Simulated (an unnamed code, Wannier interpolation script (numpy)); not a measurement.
**Strain and the Hall conductivities of BiTe**

Aim: follow the Hall conductivities of BiTe as the cell is strained.

Calculated with the unnamed code; PBE, plane waves, spinors with spin–orbit coupling; Wannier interpolation.

### 1. The starting structure

It takes space group Fm-3m (No. 225, cubic). Conventional cell: a = 6.470 Å, b = 6.470 Å, c = 6.470 Å, α = 90.00°, β = 90.00°, γ = 90.00°. Nearest to Bi lie 6 Te at 3.23 Å. Nearest to Te lie 6 Bi at 3.23 Å. Farther neighbours and most contacts between anions are not listed.

The cell is taken from the Crystallography Open Database. 

### 2. The state with spin–orbit coupling, the unnamed code

A spin Hall current needs spin–orbit coupling here, so the states are spinors from the start. The run fixes the density and the energy scale for the windows of the Wannier step. A path through the zone is solved too, as a test for the model.

input.yaml reads:

```yaml
crystal:
  lattice:
    - [0.0, 3.235, 3.235]
    - [3.235, 0.0, 3.235]
    - [3.235, 3.235, 0.0]
  atoms:
    - { symbol: Bi, position: [0.0, 0.0, 0.0] }
    - { symbol: Te, position: [0.5, 0.5, 0.5] }
kpoints:
  mp_grid: { grid: [6, 6, 6] }
  band_path:
    path:
      - [0.0, 0.0, 0.0]
      - [0.5, 0.0, 0.5]
      - [0.625, 0.25, 0.625]
      - [0.375, 0.375, 0.75]
      - [0.0, 0.0, 0.0]
      - [0.5, 0.5, 0.5]
    npoints: 15
scf:
  occupations: { method: fermi_dirac, width: 0.05 }
  n_extra_bands: 7
  max_iter: 120
hamiltonian:
  xc: pbe
magnetization:
  noncollinear: true
  spin_orbit: true
output:
  write_bands: true
  eigenvalues: true
checkpoint:
  write: ck
```

Launch:

```sh
dft run input.yaml --threads 2 --pin off --max-ram 5120MiB --backend cpu --events-out ev --progress --plain --runs-dir out
```

Numbers of over 12 decimals in the logs are rounded to 6 here.

The log of the run:

```text
scf.n_extra_bands = 7 over 31 filled bands (N_el = 31.0): the run solves 38 bands
Engine: dft, aarch64-unknown-linux-gnu
Pseudopotentials: kind: paw_fr
Pseudopotential: Bi, paw_fr, valence charge 15, recommended cutoff 420 eV (normal), Bi.paw#standard-fr
Pseudopotential: Te, paw_fr, valence charge 16, recommended cutoff 420 eV (normal), Te.paw#standard-fr
Functional definition: PBE
[...]
k-point 0: bands = [... 27 lower, 7.6759, 7.6759, 7.6759, 10.4328, 10.4328, 12.6771, 12.6771, 12.6771, ... 3 higher]
  k-point 1: bands = [... 27 lower, 7.7402, 7.8329, 7.8329, 9.7911, 9.7911, 11.5875, 11.5875, 11.7441, ... 3 higher]
  k-point 2: bands = [... 27 lower, 7.9565, 8.1379, 8.1379, 8.6654, 8.6654, 10.1981, 10.1981, 10.4372, ... 3 higher]
  k-point 15: bands = [... 27 lower, 5.1735, 7.2653, 7.2653, 10.5752, 10.5752, 13.1313, 13.1313, 13.7992, ... 3 higher]
[key lines of the parts left out:]
SCF converged after 8 iterations
Magnetization: |M| = 0.0000 μB,  M = (+0.0000, +0.0000, +0.0000) μB
Free energy (F): -19421.316421 eV
Fermi energy:    9.873247 eV
```

Elapsed: 28 s, on 2 threads of Arm Neoverse N1, shared host; peak memory 0.51 GiB; 55 s of CPU time.

Numbers from this step:

- Fermi energy: 9.873 eV

The run, held to time reversal, converged; its Fermi energy lies at 9.87 eV on this program's zero.

### 3. Overlaps and projections

Hall sums need up to millions of k-points, far too many to solve directly. Wannier functions carry the Hamiltonian from a coarse mesh to any point. States in the frozen window are kept exactly on the mesh, and the wide outer window gives the s and p orbitals states to project on.

Trial orbitals: Bi 6s, Bi 6p, Te 5s and Te 5p (16 spinor functions). The windows are counted from the Fermi energy of the run before: outer to 10.0 eV above it, frozen to -0.4 eV.

input.yaml, the sections that differ from step 2:

```yaml
kpoints:
  mp_grid: { grid: [6, 6, 6] }
checkpoint:
  read: ck
output:
  wannier:
    kmesh: [4, 4, 4]
    projections:
      - { species: Bi, l: s, shell: 6 }
      - { species: Bi, l: p, shell: 6 }
      - { species: Te, l: s, shell: 5 }
      - { species: Te, l: p, shell: 5 }
    seedname: w
    disentanglement:
      window: [-3.77, 19.87]
      frozen_window: [-3.77, 9.47]
      conv_tol: 1.0e-07
      mix: 1.0
    minimise: true
    conv_tol: 1.0e-05
    max_iter: 1500
    write_tb: true
# crystal, scf, hamiltonian, magnetization: as in step 2
```

The log of the run:

```text
[...]
Crystal: 2 atoms, lattice volume = 67.710 Å³
Basis set: ecut = 420 eV, 1363 PW (Γ)
Bands: 38, of which v1, the nominal top of the filled ones, is band 31 counted from 1 (30 counted from 0)
Symmetry: 48 space group operations + 48 with time reversal
[...]
k-points: 16 of 216
Projection manifold: j_resolved (fully-relativistic pseudo-atomic orbitals)
[...]
WARN: <dir> 612 periodic images of 584 elements of H(R) lie 4.88e-4 to 1.95e-3 Å beyond their element's nearest image, near the 9.77e-4 Å window within which an element is shared among its images; whether they share it moves the interpolated H(k) by 2.9e-2 eV (Frobenius norm, root mean square over the Brillouin zone); at the model's own mesh points H(k) does not change
[key lines of the parts left out:]
SCF converged after 3 iterations
Magnetization: |M| = 0.0000 μB,  M = (+0.0000, +0.0000, +0.0000) μB
Free energy (F): -19421.316421 eV
Fermi energy:    9.873262 eV
```

It took 49 s on 2 threads; peak memory 0.6 GiB; 94 s of CPU time.

This step gave:

```yaml
gauge_invariant_spread: 23.33 Å²
total_spread: 28.86 Å²
line_searches_of_the_spread: 46
subspace_iterations: 17
mean_miss_of_frozen_states_between_mesh_points: 0.008682 eV
```

The run warns that some states missed the solver's threshold; the test on the path below shows whether that reached the model.

### 4. Interpolation on dense meshes

The spin Berry curvature peaks sharply where spin–orbit coupling splits states near the Fermi energy, so the sum is repeated on finer meshes, and a temperature smooths the occupation step.

A script picks the subspace from the projections, lowers the spread by a short descent, and takes spin and orbital operators from the orthonormalised projections. Pairs of states closer than 0.02 eV are damped in the spin and orbital sums (the key broadening serves the optics alone). Meshes are rounded to multiples of the Wannier mesh, and the results are averaged over the point group, which imposes its zeros and equalities. The tops of the windows are set anew from the energies on the Wannier mesh. 

berry.in reads:

```
seed = w
model = projections
fermi_energy = 9.87325
temperature = 300
threads = 2
electrons = 11
meshes = 28 28 28  56 56 56  84 84 84
reduce_mesh = true
outer_window = -3.77 16.57
frozen_window = -3.77 9.72
subspace_iterations = 15
spread_steps = 150
start = atomic
broadening = 0.1
bands_file = bands.tsv
path = 0 0 0  0.5 0 0.5  0.625 0.25 0.625  0.375 0.375 0.75  0 0 0  0.5 0.5 0.5
check_window = 0.3
```

Launch:

```sh
python berry.py berry.in
```

The log of the run:

```text
Wannier interpolation of Berry-phase quantities

 bands 50, functions 16, k-points 64 (4 4 4), neighbours 8
 states in the outer window: 16 to 26; frozen: 10 to 14
 subspace: Omega_I = 25.0765 A^2 after 7 iterations; least singular value of the projections 5.66e-01; spread descent 13 steps; share on the trial orbitals 0.9994
 total spread 35.6057 A^2
   n      centre (A)                     spread (A^2)
   1    0.0000    0.0000    0.0000     1.3945
   2    0.0000    0.0000    0.0000     1.3945
   3    0.0000    0.0000    0.0000     2.7651
   4    0.0000    0.0000    0.0000     2.7651
   5    0.0000    0.0000    0.0000     2.7652
   6    0.0000    0.0000    0.0000     2.7652
[...]
sums are averaged over 96 operations of the point group (48 with time reversal)
 Fermi level of the model for 11 electrons at 300 K: 9.6832 eV (-190 meV from the typed one)

 bands on the path within 0.3 eV of the Fermi level: miss against the run's own, r.m.s. 34.4 meV, largest 61 meV (82 levels)
 model ready after 4 s

 anomalous Hall conductivity at the Fermi level (S/cm)
   mesh            T = 0: yz          zx          xy    |  T: yz          zx          xy       seconds   points summed
   28   28   28          0.0         0.0         0.0  |         0.0         0.0         0.0      10.2     21952
   56   56   56          0.0         0.0         0.0  |         0.0         0.0         0.0       3.3      6656
   84   84   84          0.0         0.0         0.0  |         0.0         0.0         0.0       8.6     18304
 mesh 28 28 28: spin Hall z:xy x:yz y:zx      99.5      99.5      99.5; orbital     162.3     162.3     162.3; Nernst   0.000   0.000   0.000
 mesh 56 56 56: spin Hall z:xy x:yz y:zx      99.5      99.5      99.5; orbital     162.5     162.5     162.5; Nernst   0.000   0.000   0.000
 mesh 84 84 84: spin Hall z:xy x:yz y:zx      99.5      99.5      99.5; orbital     162.5     162.5     162.5; Nernst   0.000   0.000   0.000
 largest part removed by the averaging on the shifted mesh 28 28 28 (noise of model and mesh): ahc 0, shc 0, ohc 0

 at the Fermi level, T = 300 K: states below 11.001, density of states 0.954 /eV a cell
[...]
plasma energies xx yy zz (eV):    6.894    6.894    6.894
[...]
spin Hall conductivity ((hbar/e) S/cm); rows current, columns field
   x         0.0        0.0        0.0
             0.0        0.0       99.5
             0.0      -99.5        0.0
   y         0.0        0.0      -99.5
             0.0        0.0        0.0
            99.5        0.0        0.0
   z         0.0       99.5        0.0
           -99.5        0.0        0.0
             0.0        0.0        0.0
 orbital (atom-centred) Hall conductivity ((hbar/e) S/cm); rows current, columns field
   x         0.0        0.0        0.0
             0.0        0.0      162.5
             0.0     -162.5        0.0
   y         0.0        0.0     -162.5
             0.0        0.0        0.0
           162.5        0.0        0.0
   z         0.0      162.5        0.0
          -162.5        0.0        0.0
             0.0        0.0        0.0
[...]
done after 26 s
```

Elapsed: 27 s, on 2 threads; peak memory 0.15 GiB; 50 s of CPU time.

The frozen window ends too close to the Fermi energy, so its sums are not taken as properties.

Numbers from this step:

```
least singular value of the projections            : 0.5656
miss along the path near the Fermi energy, r.m.s.  : 0.03443 eV
miss along the path near the Fermi energy, largest : 0.06149 eV
```

### 5. SCF on spinors, the unnamed code

The cell is changed (axial strain +0.040, counted from the unstrained cell), and the chain is run anew.

The cell differs from the one that the last finished run ended in (a 4.575 → 4.624 Å, b 4.575 → 4.624 Å, c 4.575 → 4.486 Å, α 60.0 → 61.0°, β 60.0 → 61.0°, γ 60.0 → 58.0°).

input.yaml, the sections that differ from step 3:

```yaml
crystal:
  lattice:
    - [0.0, 3.17217849, 3.3644]
    - [3.17217849, 0.0, 3.3644]
    - [3.17217849, 3.17217849, 0.0]
  atoms:
    - { symbol: Bi, position: [0.0, 0.0, 0.0] }
    - { symbol: Te, position: [0.5, 0.5, 0.5] }
kpoints:
  mp_grid: { grid: [6, 6, 6] }
  band_path:
    path:
      - [0.0, 0.0, 0.0]
      - [0.0, 0.5, 0.5]
      - [0.25, 0.75, 0.5]
      - [0.0, 0.5, 0.0]
      - [0.0, 0.0, 0.0]
      - [0.5, 0.5, 0.0]
    npoints: 15
output:
  write_bands: true
  eigenvalues: true
checkpoint:
  write: ck
# scf, hamiltonian, magnetization: as in step 3
```

Launch:

```sh
dft run input.yaml --threads 2 --pin off --max-ram 5120MiB --backend cpu --events-out ev --progress --plain --runs-dir out
```

The log of the run:

```text
[...]
Crystal: 2 atoms, lattice volume = 67.710 Å³
Basis set: ecut = 420 eV, 1339 PW (Γ)
Bands: 38, of which v1, the nominal top of the filled ones, is band 31 counted from 1 (30 counted from 0)
Symmetry: 16 space group operations + 16 with time reversal
[...]
k-points: 30 of 216
Projection manifold: j_resolved (fully-relativistic pseudo-atomic orbitals)
[...]
k-point 0: bands = [... 27 lower, 7.4256, 7.9848, 7.9848, 10.2748, 10.2748, 12.4326, 12.4326, 13.1268, ... 3 higher]
  k-point 1: bands = [... 27 lower, 7.6046, 7.9974, 7.9974, 9.6720, 9.6720, 11.4620, 11.4620, 12.0311, ... 3 higher]
  k-point 2: bands = [... 27 lower, 7.9428, 8.1196, 8.1196, 8.6464, 8.6464, 10.1426, 10.1426, 10.5702, ... 3 higher]
  k-point 29: bands = [... 27 lower, 5.3687, 6.2175, 6.2175, 12.1659, 12.1659, 12.4637, 12.4637, 14.3175, ... 3 higher]
[key lines of the parts left out:]
SCF converged after 8 iterations
Magnetization: |M| = 0.0000 μB,  M = (+0.0000, +0.0000, +0.0000) μB
Free energy (F): -19421.286891 eV
Fermi energy:    9.781522 eV
```

It took 34 s on 2 threads; peak memory 0.53 GiB; 67 s of CPU time.

Numbers from this step:

```
Fermi energy : 9.782 eV
```

The run, held to time reversal, converged; its Fermi energy lies at 9.78 eV on this program's zero.

### 6. Wannier functions

The Wannier step is made anew for this run.

Trial orbitals: Bi 6s, Bi 6p, Te 5s and Te 5p (16 spinor functions). The windows are counted from the Fermi energy of the run before: outer to 10.0 eV above it, frozen to -0.3 eV.

input.yaml, the sections that differ from step 5:

```yaml
kpoints:
  mp_grid: { grid: [6, 6, 6] }
checkpoint:
  read: ck
output:
  wannier:
    kmesh: [4, 4, 4]
    projections:
      - { species: Bi, l: s, shell: 6 }
      - { species: Bi, l: p, shell: 6 }
      - { species: Te, l: s, shell: 5 }
      - { species: Te, l: p, shell: 5 }
    seedname: w
    disentanglement: { window: [-3.8, 19.78], frozen_window: [-3.8, 9.51] }
# crystal, scf, hamiltonian, magnetization: as in step 5
```

The log of the run:

```text
[...]
Crystal: 2 atoms, lattice volume = 67.710 Å³
Basis set: ecut = 420 eV, 1339 PW (Γ)
Bands: 38, of which v1, the nominal top of the filled ones, is band 31 counted from 1 (30 counted from 0)
Symmetry: 16 space group operations + 16 with time reversal
[...]
k-points: 30 of 216
Projection manifold: j_resolved (fully-relativistic pseudo-atomic orbitals)
[...]
k-point 0: bands = [... 27 lower, 7.4256, 7.9848, 7.9848, 10.2748, 10.2748, 12.4326, 12.4326, 13.1268, ... 3 higher]
  k-point 1: bands = [... 27 lower, 7.6046, 7.9974, 7.9974, 9.6720, 9.6720, 11.4620, 11.4620, 12.0311, ... 3 higher]
  k-point 2: bands = [... 27 lower, 7.9428, 8.1196, 8.1196, 8.6464, 8.6464, 10.1426, 10.1426, 10.5702, ... 3 higher]
  k-point 29: bands = [... 27 lower, 5.3687, 6.2175, 6.2175, 12.1659, 12.1659, 12.4637, 12.4637, 14.3175, ... 3 higher]
[key lines of the parts left out:]
SCF converged after 3 iterations
Magnetization: |M| = 0.0000 μB,  M = (+0.0000, +0.0000, +0.0000) μB
Free energy (F): -19421.286891 eV
Fermi energy:    9.781530 eV
```

It took 78 s on 2 threads; peak memory 0.61 GiB.

The run warns that some states missed the solver's threshold; the test on the path below shows whether that reached the model.

The run wrote the overlaps, projections and energies for the next step.

### 7. Interpolation on dense meshes

The script again builds its own model from the overlaps and sums it.

berry.in reads:

```
seed = w
model = projections
fermi_energy = 9.78152
temperature = 300
threads = 2
electrons = 11
meshes = 28 28 28  56 56 56  84 84 84
reduce_mesh = true
outer_window = -3.8 16.95
frozen_window = -3.8 9.76
subspace_iterations = 15
spread_steps = 150
start = atomic
broadening = 0.05
bands_file = bands.tsv
path = 0 0 0  0 0.5 0.5  0.25 0.75 0.5  0 0.5 -0  0 0 0  0.5 0.5 0
check_window = 0.3
```

Launch:

```sh
python berry.py berry.in
```

The log of the run:

```text
Wannier interpolation of Berry-phase quantities

 bands 50, functions 16, k-points 64 (4 4 4), neighbours 10
 states in the outer window: 16 to 28; frozen: 10 to 14
 subspace: Omega_I = 24.9690 A^2 after 7 iterations; least singular value of the projections 5.49e-01; spread descent 26 steps; share on the trial orbitals 0.9992
 total spread 35.4840 A^2
   n      centre (A)                     spread (A^2)
   1    0.0000    0.0000    0.0000     1.3927
   2    0.0000    0.0000    0.0000     1.3927
   3    0.0000    0.0000    0.0000     2.8279
   4    0.0000    0.0000    0.0000     2.8279
   5    0.0000    0.0000    0.0000     2.7147
   6    0.0000    0.0000    0.0000     2.7147
[...]
sums are averaged over 32 operations of the point group (16 with time reversal)
 Fermi level of the model for 11 electrons at 300 K: 9.6694 eV (-112 meV from the typed one)

 bands on the path within 0.3 eV of the Fermi level: miss against the run's own, r.m.s. 47.0 meV, largest 119 meV (90 levels)
 model ready after 7 s

 anomalous Hall conductivity at the Fermi level (S/cm)
   mesh            T = 0: yz          zx          xy    |  T: yz          zx          xy       seconds   points summed
   28   28   28          0.0         0.0         0.0  |         0.0         0.0         0.0      10.4     21952
   56   56   56          0.0         0.0         0.0  |         0.0         0.0         0.0       7.5     15616
   84   84   84          0.0         0.0         0.0  |         0.0         0.0         0.0      21.3     46464
 mesh 28 28 28: spin Hall z:xy x:yz y:zx     106.0      92.4      92.9; orbital     114.6     164.5     170.8; Nernst   0.000   0.000   0.000
 mesh 56 56 56: spin Hall z:xy x:yz y:zx     106.0      92.4      92.8; orbital     114.5     164.6     171.0; Nernst   0.000   0.000   0.000
 mesh 84 84 84: spin Hall z:xy x:yz y:zx     105.8      92.3      92.8; orbital     114.4     164.5     170.9; Nernst   0.000   0.000   0.000
 largest part removed by the averaging on the shifted mesh 28 28 28 (noise of model and mesh): ahc 0, shc 0, ohc 0

 at the Fermi level, T = 300 K: states below 11.000, density of states 0.981 /eV a cell
[...]
plasma energies xx yy zz (eV):    6.714    6.714    7.079
[...]
spin Hall conductivity ((hbar/e) S/cm); rows current, columns field
   x         0.0        0.0        0.0
             0.0        0.0       92.3
             0.0      -92.8        0.0
   y         0.0        0.0      -92.3
             0.0        0.0        0.0
            92.8        0.0        0.0
   z         0.0      105.8        0.0
          -105.8        0.0        0.0
             0.0        0.0        0.0
 orbital (atom-centred) Hall conductivity ((hbar/e) S/cm); rows current, columns field
   x         0.0        0.0        0.0
             0.0        0.0      164.5
             0.0     -170.9        0.0
   y         0.0        0.0     -164.5
             0.0        0.0        0.0
           170.9        0.0        0.0
   z         0.0      114.4        0.0
          -114.4        0.0        0.0
             0.0        0.0        0.0
[...]
done after 46 s
```

Wall time 47 s (2 threads); peak memory 0.18 GiB; 91 s of CPU time.

The frozen window ends too close to the Fermi energy, so its sums are not taken as properties.

Read from the output:

```yaml
least_singular_value_of_the_projections: 0.5493
miss_along_the_path_near_the_fermi_energy_r_m_s: 0.04705 eV
miss_along_the_path_near_the_fermi_energy_largest: 0.1194 eV
```

### 8. The state with spin–orbit coupling, the unnamed code

The cell is changed (volume strain -0.030, counted from the unstrained cell), and the chain is run anew.

The cell differs from the one that the last finished run ended in (a 4.624 → 4.529 Å, b 4.624 → 4.529 Å, c 4.486 → 4.529 Å, α 61.0 → 60.0°, β 61.0 → 60.0°, γ 58.0 → 60.0°).

input.yaml, the sections that differ from step 6:

```yaml
crystal:
  lattice:
    - [0.0, 3.202321, 3.202321]
    - [3.202321, 0.0, 3.202321]
    - [3.202321, 3.202321, 0.0]
  atoms:
    - { symbol: Bi, position: [0.0, 0.0, 0.0] }
    - { symbol: Te, position: [0.5, 0.5, 0.5] }
kpoints:
  mp_grid: { grid: [6, 6, 6] }
  band_path:
    path:
      - [0.0, 0.0, 0.0]
      - [0.5, 0.0, 0.5]
      - [0.625, 0.25, 0.625]
      - [0.375, 0.375, 0.75]
      - [0.0, 0.0, 0.0]
      - [0.5, 0.5, 0.5]
    npoints: 15
output:
  write_bands: true
  eigenvalues: true
checkpoint:
  write: ck
# scf, hamiltonian, magnetization: as in step 6
```

Launch:

```sh
dft run input.yaml --threads 2 --pin off --max-ram 5120MiB --backend cpu --events-out ev --progress --plain --runs-dir out
```

The log of the run:

```text
[...]
Crystal: 2 atoms, lattice volume = 65.679 Å³
Basis set: ecut = 420 eV, 1243 PW (Γ)
Bands: 38, of which v1, the nominal top of the filled ones, is band 31 counted from 1 (30 counted from 0)
Symmetry: 48 space group operations + 48 with time reversal
[...]
k-points: 16 of 216
Projection manifold: j_resolved (fully-relativistic pseudo-atomic orbitals)
[...]
k-point 0: bands = [... 27 lower, 8.0685, 8.0685, 8.0685, 10.9577, 10.9577, 13.2148, 13.2148, 13.2148, ... 3 higher]
  k-point 1: bands = [... 27 lower, 8.1339, 8.2501, 8.2501, 10.2893, 10.2893, 12.0887, 12.0887, 12.2371, ... 3 higher]
  k-point 2: bands = [... 27 lower, 8.3561, 8.5851, 8.5851, 9.1287, 9.1287, 10.6611, 10.6611, 10.8840, ... 3 higher]
  k-point 15: bands = [... 27 lower, 5.4783, 7.6623, 7.6623, 11.0959, 11.0959, 13.5644, 13.5644, 14.4034, ... 3 higher]
[key lines of the parts left out:]
SCF converged after 7 iterations
Magnetization: |M| = 0.0000 μB,  M = (+0.0000, +0.0000, +0.0000) μB
Free energy (F): -19421.280425 eV
Fermi energy:    10.366356 eV
```

Run time: 27 s. Hardware: 2 threads; peak memory 0.5 GiB.

This step gave:

```yaml
fermi_energy: 10.37 eV
```

The run, held to time reversal, converged; its Fermi energy lies at 10.37 eV on this program's zero.

[end of part 1 of 2]

[Logs and program files are shortened in this print: banners, set-up blocks, solver, clock and traceback lines can be left out without a mark of their own.]

[Logs are printed without paths, hosts, clocks, repeated set-up lines and the standing remarks that a program may print on its own settings, such as how far it seeks lower states.]

[Hosts, paths, dates, database ids (printed as entryN), source tags and the programs' standing remarks are cut or masked in the printed files.]

[Where a cell is said to come from a database of computed structures, the database is the Materials Project.]

[Lattice constants of own cells that a recipe calls measured were typed without a cited source.]
